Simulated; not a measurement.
# The complex Mg_Al-H in AlN (P6_3mc) at charge 0, part 2 of 2

One charge state (0) of a complex in AlN (P6_3mc), run in a cell of 192 host atoms with 1 Mg put on a site of the host and 1 H added.

Plane-wave PAW DFT, LDA; relaxation and single points of a defect supercell.

So far. Step 2 (Relaxation, LDA): Neighbours of the added atoms: H193: N55 1.05, Al5 1.99, Al53 1.99 Å.

### Step 3. Levels and charges at this geometry

Level of this step: plane-wave PAW DFT, LDA; single point of a neutral defect supercell on the structure relaxed with LDA.

This run also reports how far each state near the gap is spread.

Input file q0.point/input.yaml:

```yaml
crystal:
  checkpoint: "../q0.relax_smeared.run"
  host: checkpoint
basis:
  ecutwfc: 420
  xc_grid: 2
hamiltonian:
  xc: lda
kpoints:
  mp_grid: { grid: [1, 1, 1] }
scf:
  occupations: { method: fermi_dirac, width: 0.01 }
  max_iter: 60
output:
  forces: true
  eigenvalues: true
  charged_corrections:
    epsilon: [4.5, 4.5, 4.73]
    static_epsilon: [8.21, 8.21, 9.77]
    defect_position: [0.416667, 0.333333, 0.499003]
  eigenstates: { localisation: true }
  populations: true
  band_densities: [{ bands: [v1, v1] }, { bands: [c1, c1] }]
  write_density: true
  write_potential: true
  volumetric_format: npy
checkpoint:
  write: "../q0.point.run"
  compress: false
  write_wavefunctions: false
  write_every: 100000
```

Started as:

```bash
$ dft run input.yaml --threads 4 --pin off --max-ram 14131MiB --backend cpu --events-out ev --progress --plain --runs-dir out
```

Numbers of over 12 decimals in the logs are rounded to 6 here.

What it wrote:

```text
[...]
crystal.checkpoint: the structure is that of <dir>, a `relax` run, at its step 8: its result, under lda at a charge of 0 e; 193 atoms read, 0 with a starting moment; no density is read with it (checkpoint.read); crystal.structure_sha256 for this input is
[...]
Crystal: 193 atoms, lattice volume = 1960.459 Å³
Basis set: ecut = 420 eV, 38359 PW (Γ), exchange–correlation on 180×180×200 points (8 copies of the dense FFT grid, shifted against one another)
Bands: 581, of which v1, the nominal top of the filled ones, is band 388 counted from 1 (387 counted from 0)
Symmetry: 1 space group operations
[...]
k-points: 1
[...]
SCF iter   1: F=—  HF=-86827.315933 eV  |F-HF|=—  |Δ(HF+E_count)|=         —  Δρ=8.60e-3  dr2=1.62e0  ethr=1.77e-3  ⟨swp⟩=6.0  Hψ=2661  notcnv=0  defer=75
[...]
SCF iter   8: F=-86826.770309 eV  HF=-86826.770309 eV  |F-HF|=1.21e-8  |Δ(HF+E_count)|=   6.07e-8  Δρ=7.17e-7  dr2=1.44e-8  ethr=1.29e-11  ⟨swp⟩=25.0  Hψ=5408  notcnv=0
SCF 1 converged in 8 iterations: F = -86826.770309 eV  dr2 = 1.44e-8
[...]
SCF converged after 8 iterations
Free energy (F): -86826.770309 eV
[...]
Internal energy: -86826.770309 eV  (E = F + TS)
E sigma→0 (E₀):  -86826.770309 eV
Fermi energy:    9.356000 eV
[...]
--- Forces (eV/Å), atoms counted from 1 ---
  atom   1  Al     0.00068750    -0.00044906     0.00013211
  atom   2  Al    -0.00047023    -0.00097993    -0.00167527
  [... 52 atoms left out ...]
  atom  55  N      0.00197454     0.00428826     0.00358069
  [... 6 atoms left out ...]
  atom  62  Al     0.00068055     0.00002915    -0.00210425
  [... 1 atom left out ...]
  atom  64  N     -0.00014661     0.00115723     0.00047895
  atom  65  Mg    -0.00002465    -0.00171066    -0.00165208
  atom  66  Al     0.00084940    -0.00041543    -0.00001733
  atom  67  N      0.00025699     0.00045847     0.00230544
  atom  68  N     -0.00041646     0.00082218     0.00190473
  [... 41 atoms left out ...]
  atom 110  Al    -0.00080474    -0.00001107    -0.00200044
  [... 3 atoms left out ...]
  atom 114  Al    -0.00010807    -0.00022436    -0.00010883
  atom 115  N      0.00049413     0.00091088     0.00231547
  [... 78 atoms left out ...]
  max |Σ_I F_I| component: 1.30e-5 eV/Å
--- Band table (eV) ---
[...]
--- Löwdin populations: 193 sites ---
  site symbol       q [e]
     0     Al      1.9190
     1     Al      1.9170
  [... 52 atoms left out ...]
    54      N      5.9973
  [... 6 atoms left out ...]
    61     Al      1.9467
  [... 1 atom left out ...]
    63      N      6.0237
    64     Mg      8.3757
    65     Al      1.9450
    66      N      6.1586
    67      N      6.1465
  [... 41 atoms left out ...]
   109     Al      1.9467
  [... 3 atoms left out ...]
   113     Al      1.9450
   114      N      6.1586
  [... 78 atoms left out ...]
  spilling = 0.008103 (of n_electrons = 776.000000)
--- Band densities, each state counted as filled ---
  window                                       electrons  max residual (eV)  cut levels
  bands: [v1, v1]                               2.000000             2.2e-9           0
  bands: [c1, c1]                               2.000000             7.6e-5           0
```

Run time: 60 s. Hardware: 4 threads of Arm Neoverse V1, shared host; peak memory 3 GiB.

From eigenstates.tsv, first k-point; energies on the run's zero. The participation number counts the atoms that a state is spread over, of 193; bands count from 0.

```csv
spin,band,energy (eV),occupation,participation,largest share on,share
both,382,6.755,2.00,73.1,N68,0.04
both,383,6.870,2.00,99.8,N67,0.02
both,384,6.896,2.00,111.6,N68,0.02
both,385,6.958,2.00,19.4,N68,0.20
both,386,7.093,2.00,9.8,N67,0.21
both,387,7.188,2.00,45.1,N68,0.10
both,388,11.524,0.00,186.6,H193,0.01
both,389,11.982,0.00,108.1,H193,0.05
both,390,12.008,0.00,142.9,Al5,0.02
both,391,12.030,0.00,162.1,Al50,0.01
both,392,12.043,0.00,158.2,Al150,0.01
```

Under LDA at the zone centre alone, the highest filled state is spread over 45 of 193 atoms, and the lowest empty one, 4.34 eV above it, is spread over 187 of 193 atoms.

Löwdin populations of the atoms near the centre, and their excess over far atoms of the same element, which can also hold differences between inequivalent host sites (the log counts sites from 0):

```csv
atom,distance from the centre (Å),electrons,excess
Mg65,0.03,8.376,-
N67,1.99,6.159,0.141
N68,1.99,6.146,0.129
N115,1.99,6.159,0.141
N55,2.15,5.997,-0.020
Al66,3.04,1.945,0.027
Al114,3.04,1.945,0.027
N64,3.05,6.024,0.006
```

Smooth density of the highest filled band in the ac plane at fractional y = 0.333, through the centre, with atoms of Al and N and Mg within 0.45 Å of it.

Values in Å⁻³, 13 rows by 16 columns, each cell a mean:
```
0.00 0.00 0.01 0.01 0.00 0.00 0.02 0.01 0.00 0.00 0.01 0.01 0.00 0.00 0.01 0.00
0.00 0.00 0.00 0.00 0.00 0.00 0.00 0.00 0.00 0.00 0.00 0.00 0.00 0.00 0.00 0.00
0.00 0.00 0.00 0.00 0.00 0.00 0.00 0.00 0.00 0.00 0.00 0.00 0.00 0.00 0.00 0.00
0.00 0.00 0.00 0.00 0.00 0.00 0.01 0.01 0.00 0.00 0.00 0.00 0.00 0.00 0.00 0.00
0.00 0.00 0.01 0.00 0.00 0.01 0.13 0.05 0.00 0.00 0.01 0.00 0.00 0.00 0.00 0.00
0.00 0.00 0.01 0.00 0.00 0.01 0.06 0.03 0.00 0.00 0.01 0.00 0.00 0.00 0.00 0.00
0.00 0.00 0.00 0.00 0.00 0.00 0.00 0.00 0.00 0.00 0.00 0.00 0.00 0.00 0.00 0.00
0.00 0.00 0.00 0.00 0.00 0.00 0.00 0.00 0.00 0.00 0.00 0.00 0.00 0.00 0.00 0.00
0.00 0.00 0.01 0.01 0.00 0.00 0.00 0.00 0.00 0.00 0.01 0.01 0.00 0.00 0.01 0.00
0.00 0.00 0.02 0.00 0.00 0.00 0.00 0.00 0.00 0.00 0.01 0.01 0.00 0.00 0.01 0.00
0.00 0.00 0.00 0.00 0.00 0.00 0.00 0.00 0.00 0.00 0.00 0.00 0.00 0.00 0.00 0.00
0.00 0.00 0.00 0.00 0.00 0.00 0.00 0.00 0.00 0.00 0.00 0.00 0.00 0.00 0.00 0.00
0.00 0.00 0.00 0.00 0.00 0.00 0.00 0.00 0.00 0.00 0.00 0.00 0.00 0.00 0.00 0.00
```
Columns run along a (12.4 Å), rows up along c (14.8 Å). Atoms in or near the plane, at fractional coordinates: Al at (0.17, 0.17), N at (0.17, 0.29), Al at (0.17, 0.50), N at (0.17, 0.63), Al at (0.17, 0.83), N at (0.17, 0.96), Al at (0.42, 0.17), N at (0.42, 0.29), Mg at (0.42, 0.50), N at (0.42, 0.63), Al at (0.42, 0.83), N at (0.42, 0.96), Al at (0.67, 0.17), N at (0.67, 0.29) and more.

Smooth density of the lowest empty band in the ac plane at fractional y = 0.333, through the centre, with atoms of Al and N and Mg within 0.45 Å of it.

Ten steps, logarithmic in the rise over the least value, from '0' (0.01 × 1e-2 Å⁻³) to '9' (1.07 × 1e-2 Å⁻³), each cell a mean:
```
24317997234227997134248996143159984
24315886134316885134227874144247873
45542112445442113455432113455431123
43343223433343234433443234433443234
00012333100023333100023332000123332
10124444200124554200134543101235543
44444434444444444444443344444444444
45532442245422442244413432455414532
24316997224238997133148985143169984
24315886134316986144327874144247873
45442112455541112455542112455431123
43343223444443443444443223433442234
00012222100123443200122232000122222
10124443201234554310124443200134443
44544433444444444444433344454443334
45532442245532442355413542455413432
24317998334328997134248996144158984
24315886134316885144337874144147872
44432122455542223455432212444431113
33343223443443224433443223333332233
00012333200013332100023332000023332
10124554310124554200134554200234543
44444444444444444444444444444444444
45532442255422442355423442455414532
```
Columns run along a (12.4 Å), rows up along c (14.8 Å). Atoms in or near the plane, at fractional coordinates: Al at (0.17, 0.17), N at (0.17, 0.29), Al at (0.17, 0.50), N at (0.17, 0.63), Al at (0.17, 0.83), N at (0.17, 0.96), Al at (0.42, 0.17), N at (0.42, 0.29), Mg at (0.42, 0.50), N at (0.42, 0.63), Al at (0.42, 0.83), N at (0.42, 0.96), Al at (0.67, 0.17), N at (0.67, 0.29) and more.

Electrostatic potential energy in the ac plane at fractional y = 0.333, through the centre, with atoms of Al and N and Mg within 0.45 Å of it. With pseudopotentials it is smooth inside the atoms' cores, unlike the true potential.

Values in eV, 13 rows by 16 columns, each cell a mean:
```
  6   5 -29 -12   6   5 -29 -12   6   5 -29 -13   6   5 -29 -12
  9   6  -2  -1   9   6  -2  -1   9   6  -2  -1   9   6  -3  -1
  8   4  -3  -2   8   4  -3  -3   8   4  -3  -2   8   4  -3  -3
  7   8   9   9   7   8   9   9   7   8   9   9   7   8   9   9
  2   3 -23  -9   2   3 -25 -11   2   3 -22 -10   3   3 -22  -9
 10   8  -8   0  10   9  -4   3  10   8  -8  -1  10   8  -8  -1
  8   2  -3  -4   8   4 -34 -19   9   3  -3  -4   7   2  -3  -5
  9   9   5   7  10   9   5   7  10   9   5   7   9   9   5   7
  1   4  -6   1   2   4  -7   0   2   4  -6   0   2   4  -6   0
  9   7 -19  -6   9   8 -18  -6   9   8 -19  -7   9   7 -18  -6
  8   3  -3  -4   8   3  -3  -4   8   3  -3  -4   8   3  -3  -4
  9   7  -1   2   9   7  -1   1   9   7  -1   2   9   7  -1   2
  4   6   7   8   4   6   7   8   4   6   7   8   4   6   7   8
```
Columns run along a (12.4 Å; values clipped at the 3rd and 97th percentile), rows up along c (14.8 Å). Atoms in or near the plane, at fractional coordinates: Al at (0.17, 0.17), N at (0.17, 0.29), Al at (0.17, 0.50), N at (0.17, 0.63), Al at (0.17, 0.83), N at (0.17, 0.96), Al at (0.42, 0.17), N at (0.42, 0.29), Mg at (0.42, 0.50), N at (0.42, 0.63), Al at (0.42, 0.83), N at (0.42, 0.96), Al at (0.67, 0.17), N at (0.67, 0.29) and more.

From the caveats of place-levels on the LDA run of this state at the zone centre alone, each cut to its opening words:

- charge 0: its only k-point is the zone centre, where a defect's energies can be off by tenths of an eV or more

### Step 4. What came out

| Item | Value |
| --- | --- |
| charge | 0 |
| total moment | none, the run has no spin polarisation |
| energy gained in the first finished relaxation of this state as set up | 6.89 eV, from the start as set up |
| largest displacement from the places given at the start | 0.30 Å |
| atoms nearest to the centre | Mg 0.03, N 1.99, N 1.99, N 1.99, N 2.15, Al 3.04, Al 3.04, N 3.05, Al 3.06, Al 3.06, Al 3.08, Al 3.08, Al 3.09 Å |
| highest filled state at the first k-point | spread over 45 of 193 atoms |
| lowest empty state at the first k-point | 4.34 eV above it, spread over 187 of 193 atoms |

At charge 0 the cell relaxes by 6.89 eV from its start (a figure that depends in part on that start) in its first finished relaxation; after the last one (LDA) atoms stand up to 0.30 Å from the places given at the start; at the first k-point the highest filled state is spread over 45 of 193 atoms and the lowest empty one lies 4.34 eV above it. place-levels (LDA) holds charge 0 at 0 μB. The energy fell by 6.893 eV from the randomly displaced start; against the sites as typed, H193 ends farthest off, by 0.30 Å. What this leaves open: sampling at the zone centre alone can move energies of charged and open-shell states by tenths of an eV or more in cells of this size; LDA makes the gap too small and tends to spread out bound carriers.

[Logs are printed without paths, hosts, clocks, repeated set-up lines and the standing remarks that a program may print on its own settings, such as how far it seeks lower states.]

[Hosts, paths, dates, database ids (printed as entryN), source tags and the programs' standing remarks are cut or masked in the printed files.]

[A defect's name tells the site on which it was built; relaxed atoms can leave that site.]

[For some hosts the program warned that the k-mesh of the response run may be too coarse for force constants and the static dielectric constant; such warnings are not shown here.]
